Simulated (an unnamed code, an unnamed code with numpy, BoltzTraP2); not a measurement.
# Strain and the band edges of CdS (Greenockite)

Wanted: volume and shear deformation potentials of CdS (Greenockite), with elastic constants from the same runs.

Calculated with the unnamed code; DFT PBE, scalar-relativistic, plane waves, PAW.

This is a report of a sequence of runs, with most program output left out.

The database entry behind the starting cell differs from later determinations by our own check (about 0.35 % long), so it need not match the best structure at ambient conditions.

## 1. Starting point

The structure is hexagonal, space group P6_3mc (No. 186). Conventional cell: a = 4.150 Å, b = 4.150 Å, c = 6.737 Å, α = 90.00°, β = 90.00°, γ = 120.00°. Cd has 4 S at 2.53 to 2.54 Å nearest. Nearest to S lie 4 Cd at 2.53 to 2.54 Å. Farther neighbours and most contacts between anions are not listed.

## 2. The cell as tabulated

The cell keeps its given size, so that the results do not carry the functional's error in volume. The ions relax in it.

input.yaml reads:

```yaml
crystal:
  lattice:
    - [4.15, 0.0, 0.0]
    - [-2.075, 3.594005, 0.0]
    - [0.0, 0.0, 6.737]
  atoms:
    - { symbol: Cd, position: [0.333333, 0.666667, 0.0] }
    - { symbol: Cd, position: [0.666667, 0.333333, 0.5] }
    - { symbol: S, position: [0.333333, 0.666667, 0.375] }
    - { symbol: S, position: [0.666667, 0.333333, 0.875] }
kpoints:
  mp_grid: { grid: [9, 9, 4] }
hamiltonian:
  xc: pbe
scf:
  occupations: { method: gaussian, width: 0.02 }
output:
  forces: true
  stress: true
  eigenvalues: true
  populations: true
relax:
  adjacent_minimum: "off"
  f_tol: 0.001
  max_steps: 60
```

Command:

```sh
dft run input.yaml --threads 2 --pin off --max-ram 5120MiB --backend cpu --events-out ev --progress --plain --runs-dir out
```

Wall time 11 s (2 threads of Intel Xeon Platinum 8488C (Sapphire Rapids), shared host); peak memory 0.46 GiB; 21 s of CPU time.

Relaxation path:

```
step  energy less that of the first step (eV)  largest force component (eV/Å)
   1                                   0.0000                          0.0681
   2                                  -0.0008                          0.0269
   3                                  -0.0009                          0.0006
   4                                  -0.0009                          0.0006
```

The run keeps the 12 symmetry operations that it works with, so distortions that break them were not tested.

Final coordinates:

```cif
data_structure
_symmetry_space_group_name_H-M 'P 1'
_symmetry_Int_Tables_number 1
_cell_length_a 4.1500
_cell_length_b 4.1500
_cell_length_c 6.7370
_cell_angle_alpha 90.000
_cell_angle_beta 90.000
_cell_angle_gamma 120.000
_cell_volume 100.48
loop_
_atom_site_label
_atom_site_type_symbol
_atom_site_fract_x
_atom_site_fract_y
_atom_site_fract_z
_atom_site_occupancy
Cd1 Cd 0.33333 0.66667 0.99897 1
Cd2 Cd 0.66667 0.33333 0.49897 1
S3 S 0.33333 0.66667 0.37603 1
S4 S 0.66667 0.33333 0.87603 1
```

Numbers from this step:

- free energy: -18315.6394 eV
- pressure: 2.068 GPa
- energy per atom: -4578.9098 eV
- volume per atom: 25.12 Å³
- VBM k: 0, 0, 0
- CBM k: 0, 0, 0
- gap on the ground-state mesh: 1.200 eV
- direct gap on the ground-state mesh: 1.200 eV

The relaxation ends 0.2 meV an atom lower, with a largest force component of 6.3e-4 eV/Å.

## 3. Curvature at the band edges

The curvature is taken from levels at small steps around each extremum, in 13 directions and at two step lengths.

input.yaml reads:

```yaml
crystal:
  lattice:
    - [4.1499997542, 0.0, 0.0]
    - [-2.0749998771, 3.5940052129, 0.0]
    - [0.0, 0.0, 6.737]
  atoms:
    - { symbol: Cd, position: [0.3333333333, 0.6666666667, -0.0010301667] }
    - { symbol: Cd, position: [0.6666666667, 0.3333333333, 0.4989698333] }
    - { symbol: S, position: [0.3333333333, 0.6666666667, 0.3760301667] }
    - { symbol: S, position: [0.6666666667, 0.3333333333, 0.8760301667] }
kpoints:
  mp_grid: { grid: [9, 9, 4] }
hamiltonian:
  xc: pbe
scf:
  occupations: { method: gaussian, width: 0.01 }
  n_extra_bands: 10
output:
  eigenvalues: true
  eigenstates:
    kpoints:
      - [0.0, 0.0, 0.0]
      - [0.005283944, -0.002641972, 0.0]
      - [0.0, 0.00457603, 0.0]
      - [0.0, 0.0, 0.008577815]
      - [0.003736312, 0.001367585, 0.0]
      - [0.003736312, -0.005103898, 0.0]
      - [0.003736312, -0.001868156, 0.006065431]
      - [0.003736312, -0.001868156, -0.006065431]
      [... 98 more points cut here ...]
checkpoint:
  read: start.run
  write: ck
  compress: false
  write_wavefunctions: false
  write_every: 100000
```

Elapsed: 11 s, on 2 threads; peak memory 0.49 GiB.

Numbers from this step:

| Item | Value |
| --- | --- |
| energy per atom | -4578.9099 eV |
| gap | 1.200 eV |
| least direct gap at the extrema | 1.200 eV |

Principal masses from central differences at 0.008 and 0.03 1/Å; none where several bands meet, where no mass tensor could be fitted or where the gap at the point is too small for a parabola. Band extrema:

```
      band  point  k1  k2  k3  valleys in the zone  degeneracy  E - E_VBM (eV)  direct gap there (eV)  m1 (m_e)  m2 (m_e)  m3 (m_e)  DOS mass of one valley (m_e)  conductivity mass (m_e)  non-parabolicity (1/eV)
conduction      Γ   0   0   0                    1           1             1.2                    1.2     0.124     0.132     0.132                         0.129                    0.129                        -
   valence      Γ   0   0   0                    1           2               0                    1.2         -         -         -                             -                        -                        -
```

The refined gap is 1.200 eV, within a few meV of the value on the ground-state mesh.

## 4. Strained cell: uniform, +0.5 %

Uniform scaling of the cell gives the volume potentials and the stiffness against it.

The cell differs from the one that the last finished run ended in (a 4.150 → 4.171 Å, b 4.150 → 4.171 Å, c 6.737 → 6.771 Å).

input.yaml reads:

```yaml
crystal:
  lattice:
    - [4.170749753, 0.0, 0.0]
    - [-2.0853748765, 3.6119752389, 0.0]
    - [0.0, 0.0, 6.770685]
  atoms:
    - { symbol: Cd, position: [0.3333333333, 0.6666666667, -0.0010301667] }
    - { symbol: Cd, position: [0.6666666667, 0.3333333333, 0.4989698333] }
    - { symbol: S, position: [0.3333333333, 0.6666666667, 0.3760301667] }
    - { symbol: S, position: [0.6666666667, 0.3333333333, 0.8760301667] }
kpoints:
  mp_grid: { grid: [6, 6, 4] }
hamiltonian:
  xc: pbe
scf:
  occupations: { method: gaussian, width: 0.01 }
  n_extra_bands: 8
output:
  forces: true
  stress: true
  eigenvalues: true
  eigenstates: { kpoints: [[0.0, 0.0, 0.0], [0.0, 0.0, 0.0]] }
  write_potential: true
  volumetric_format: npy
relax:
  adjacent_minimum: "off"
  f_tol: 0.002
  max_steps: 30
```

Run time: 3.9 s. Hardware: 2 threads; peak memory 0.42 GiB; 7.5 s of CPU time.

Hardly anything moved in the relaxation; the energy changed by under 0.2 meV an atom.

From the run's Fermi level; bands 1 to 26 are filled. Levels at the listed points:

```
k1  k2  k3  band 24 (eV)  band 25 (eV)  band 26 (eV)  band 27 (eV)  band 28 (eV)  band 29 (eV)
 0   0   0       -0.6171       -0.5823       -0.5823        0.5823         2.169         5.878
 0   0   0       -0.6171       -0.5823       -0.5823        0.5823         2.169         5.878
```

The pressure is 1.17 GPa.

## 5. Strained cell: uniform, -0.5 %

The opposite sign, so that central differences cancel the even orders.

The cell differs from the one that the last finished run ended in (a 4.171 → 4.129 Å, b 4.171 → 4.129 Å, c 6.771 → 6.703 Å).

Edit input.yaml of step 4 so:

```diff
@@ -2,5 +2,5 @@
   lattice:
-    - [4.170749753, 0.0, 0.0]
-    - [-2.0853748765, 3.6119752389, 0.0]
-    - [0.0, 0.0, 6.770685]
+    - [4.1292497554, 0.0, 0.0]
+    - [-2.0646248777, 3.5760351868, 0.0]
+    - [0.0, 0.0, 6.703315]
   atoms:
```

Wall time 3.6 s (2 threads); peak memory 0.41 GiB; 6.8 s of CPU time.

No atom moved by 0.005 Å in the relaxation.

From the run's Fermi level; bands 1 to 26 are filled. Levels at the listed points:

```
k1  k2  k3  band 24 (eV)  band 25 (eV)  band 26 (eV)  band 27 (eV)  band 28 (eV)  band 29 (eV)
 0   0   0       -0.6571       -0.6173       -0.6173        0.6172         2.173          5.84
 0   0   0       -0.6571       -0.6173       -0.6173        0.6172         2.173          5.84
```

The pressure is 3.04 GPa.

## 6. Strained cell: along x, +0.5 %

A stretch along x gives the potentials and stresses for that axis.

The cell differs from the one that the last finished run ended in (a 4.129 → 4.171 Å, b 4.129 → 4.155 Å, c 6.703 → 6.737 Å).

Edit input.yaml of step 5 so:

```diff
@@ -2,5 +2,5 @@
   lattice:
-    - [4.1292497554, 0.0, 0.0]
-    - [-2.0646248777, 3.5760351868, 0.0]
-    - [0.0, 0.0, 6.703315]
+    - [4.170749753, 0.0, 0.0]
+    - [-2.0853748765, 3.5940052129, 0.0]
+    - [0.0, 0.0, 6.737]
   atoms:
```

The job ended after 10 s (2 threads; peak memory 0.46 GiB; 20 s of CPU time).

The steps of the relaxation:

```
step  energy less that of the first step (eV)  largest force component (eV/Å)
   1                                   0.0000                          0.0327
   2                                  -0.0002                          0.0080
   3                                  -0.0003                          0.0004
```

The run keeps the 4 symmetry operations that it works with, so distortions that break them were not tested.

The relaxed structure:

```xyz
4
Lattice="4.1707 0.0000 0.0000 -2.0854 3.5940 0.0000 0.0000 0.0000 6.7370" Properties=species:S:1:pos:R:3 pbc="T T T"
Cd    0.0000    2.3961   -0.0089
Cd    2.0854    1.1979    3.3596
S     0.0000    2.3904    2.5353
S     2.0854    1.2036    5.9038
```

From the run's Fermi level; bands 1 to 26 are filled. Levels at the listed points:

```
k1  k2  k3  band 24 (eV)  band 25 (eV)  band 26 (eV)  band 27 (eV)  band 28 (eV)  band 29 (eV)
 0   0   0       -0.6288       -0.6082        -0.592         0.592         2.149         5.831
 0   0   0       -0.6288       -0.6082        -0.592         0.592         2.149         5.831
```

From the first step to the last the energy fell by 0.000 eV, and the largest move was 0.006 Å (S3 and 1 other atom alike).

## 7. Strained cell: along x, -0.5 %

The cell differs from the one that the last finished run ended in (a 4.171 → 4.129 Å, b 4.155 → 4.145 Å, γ 120.1 → 119.9°).

Edit input.yaml of step 6 so:

```diff
@@ -2,4 +2,4 @@
   lattice:
-    - [4.170749753, 0.0, 0.0]
-    - [-2.0853748765, 3.5940052129, 0.0]
+    - [4.1292497554, 0.0, 0.0]
+    - [-2.0646248777, 3.5940052129, 0.0]
     - [0.0, 0.0, 6.737]
```

Wall time 9.7 s (2 threads); peak memory 0.46 GiB.

Step by step:

```
step  energy less that of the first step (eV)  largest force component (eV/Å)
   1                                   0.0000                          0.0345
   2                                  -0.0003                          0.0086
   3                                  -0.0003                          0.0004
```

Forces are held to the 4 operations that the run works with; a distortion that breaks them can't arise in this run.

The relaxed structure:

```xyz
4
Lattice="4.1292 0.0000 0.0000 -2.0646 3.5940 0.0000 0.0000 0.0000 6.7370" Properties=species:S:1:pos:R:3 pbc="T T T"
Cd    0.0000    2.3959   -0.0048
Cd    2.0646    1.1981    3.3637
S     0.0000    2.4018    2.5312
S     2.0646    1.1922    5.8997
```

From the run's Fermi level; bands 1 to 26 are filled. Levels at the listed points:

```
k1  k2  k3  band 24 (eV)  band 25 (eV)  band 26 (eV)  band 27 (eV)  band 28 (eV)  band 29 (eV)
 0   0   0       -0.6534       -0.6158       -0.5992        0.5992         2.186         5.838
 0   0   0       -0.6534       -0.6158       -0.5992        0.5992         2.186         5.838
```

## 8. Strained cell: along z, +0.5 %

A stretch along z gives the potentials and stresses for that axis.

The cell differs from the one that the last finished run ended in (a 4.129 → 4.150 Å, c 6.737 → 6.771 Å; other edges change by under 0.2 %).

Edit input.yaml of step 7 so:

```diff
@@ -2,5 +2,5 @@
   lattice:
-    - [4.1292497554, 0.0, 0.0]
-    - [-2.0646248777, 3.5940052129, 0.0]
-    - [0.0, 0.0, 6.737]
+    - [4.1499997542, 0.0, 0.0]
+    - [-2.0749998771, 3.5940052129, 0.0]
+    - [0.0, 0.0, 6.770685]
   atoms:
```

It took 7 s on 2 threads; peak memory 0.43 GiB; 14 s of CPU time.

From the run's Fermi level; bands 1 to 26 are filled. Levels at the listed points:

```
k1  k2  k3  band 24 (eV)  band 25 (eV)  band 26 (eV)  band 27 (eV)  band 28 (eV)  band 29 (eV)
 0   0   0       -0.6418       -0.5895       -0.5895        0.5895         2.205         5.886
 0   0   0       -0.6418       -0.5895       -0.5895        0.5895         2.205         5.886
```

## 9. Strained cell: along z, -0.5 %

The same strain reversed: the difference of the two runs gives the linear term.

The cell differs from the one that the last finished run ended in (c 6.771 → 6.703 Å).

Edit input.yaml of step 8 so:

```diff
@@ -4,3 +4,3 @@
     - [-2.0749998771, 3.5940052129, 0.0]
-    - [0.0, 0.0, 6.770685]
+    - [0.0, 0.0, 6.703315]
   atoms:
```

The job ended after 7 s (2 threads; peak memory 0.42 GiB; 14 s of CPU time).

From the run's Fermi level; bands 1 to 26 are filled. Levels at the listed points:

```
k1  k2  k3  band 24 (eV)  band 25 (eV)  band 26 (eV)  band 27 (eV)  band 28 (eV)  band 29 (eV)
 0   0   0       -0.6329       -0.6099       -0.6099        0.6099         2.137         5.833
 0   0   0       -0.6329       -0.6099       -0.6099        0.6099         2.137         5.833
```

## 10. Deformation potentials

Levels of different cells share no zero. Differences between bands need none; single edges are taken against the potential at the nuclei and a deep semicore band.

This step: DFT PBE, scalar-relativistic, plane waves, PAW (unnamed code with numpy post-processing).

Numbers from this step:

| Quantity | Value |
| --- | --- |
| modulus for uniform scaling (Voigt) | 62.6 GPa |
| conduction volume potential | -4.091 eV, from the deepest semicore band |
| valence volume potential | -1.761 eV, from the deepest semicore band |
| longitudinal constants | 85.1, 85.1, 93.4 GPa, along x, y and z of the run's Cartesian frame, ions relaxed |
| bulk modulus | 62.6 GPa |
| volume deformation potential of the gap | -2.33 eV, dE_gap/dlnV |
| pressure coefficient of the gap | 37.2 meV/GPa |

Central differences at +-0.005; hydro per unit volume strain; mean over a degenerate set; potential at the nuclei: smooth potential under a Gaussian of 0.2 Å, mean over atoms; neither reference gives absolute potentials; axial rows are left out, since a level close to the edge can cross it under strain. Deformation, by row:

```
strain        band  point  kx (Å⁻¹)  ky (Å⁻¹)  kz (Å⁻¹)  dE/d(strain), from the electrostatic potential at the nuclei (eV)  the same from the deepest semicore band (eV)  lowest branch less the mean (eV)  highest branch less the mean (eV)
 hydro  conduction      Γ         0         0         0                                                             -4.398                                        -4.091                                 -                                  -
 hydro     valence      Γ         0         0         0                                                             -2.068                                        -1.761                                 0                                  0
```

One per cent more volume, by uniform scaling, moves the gap of 1.20 eV by -23 meV.

## 11. Summary of results

| Item | Value |
| --- | --- |
| modulus for uniform scaling (Voigt) | 62.6 GPa |
| conduction volume potential | -4.091 eV, from the deepest semicore band |
| valence volume potential | -1.761 eV, from the deepest semicore band |
| longitudinal constants | 85.1, 85.1, 93.4 GPa, along x, y and z of the run's Cartesian frame, ions relaxed |
| bulk modulus | 62.6 GPa |
| volume deformation potential of the gap | -2.33 eV, dE_gap/dlnV |
| pressure coefficient of the gap | 37.2 meV/GPa |

In words: The gap changes by -2.33 eV per unit of uniform volume strain, and by 37 meV per GPa of hydrostatic pressure. Uniform shrinking of the cell opens the gap. Differences between bands need no reference. Shifts of a single edge depend on the reference, and neither one used here is absolute. Spin–orbit coupling is left out, which can shift and split bands of the heavier elements. The cell is held at the given size, where this functional leaves a pressure of 2.1 GPa; gaps, masses and elastic constants belong to that cell.

[Launcher and loader lines and one remark on files are left out of these logs.]

[Logs are printed without paths, hosts, clocks, repeated set-up lines and the standing remarks that a program may print on its own settings, such as how far it seeks lower states.]

[Hosts, paths, dates, database ids (printed as entryN), source tags and the programs' standing remarks are cut or masked in the printed files.]
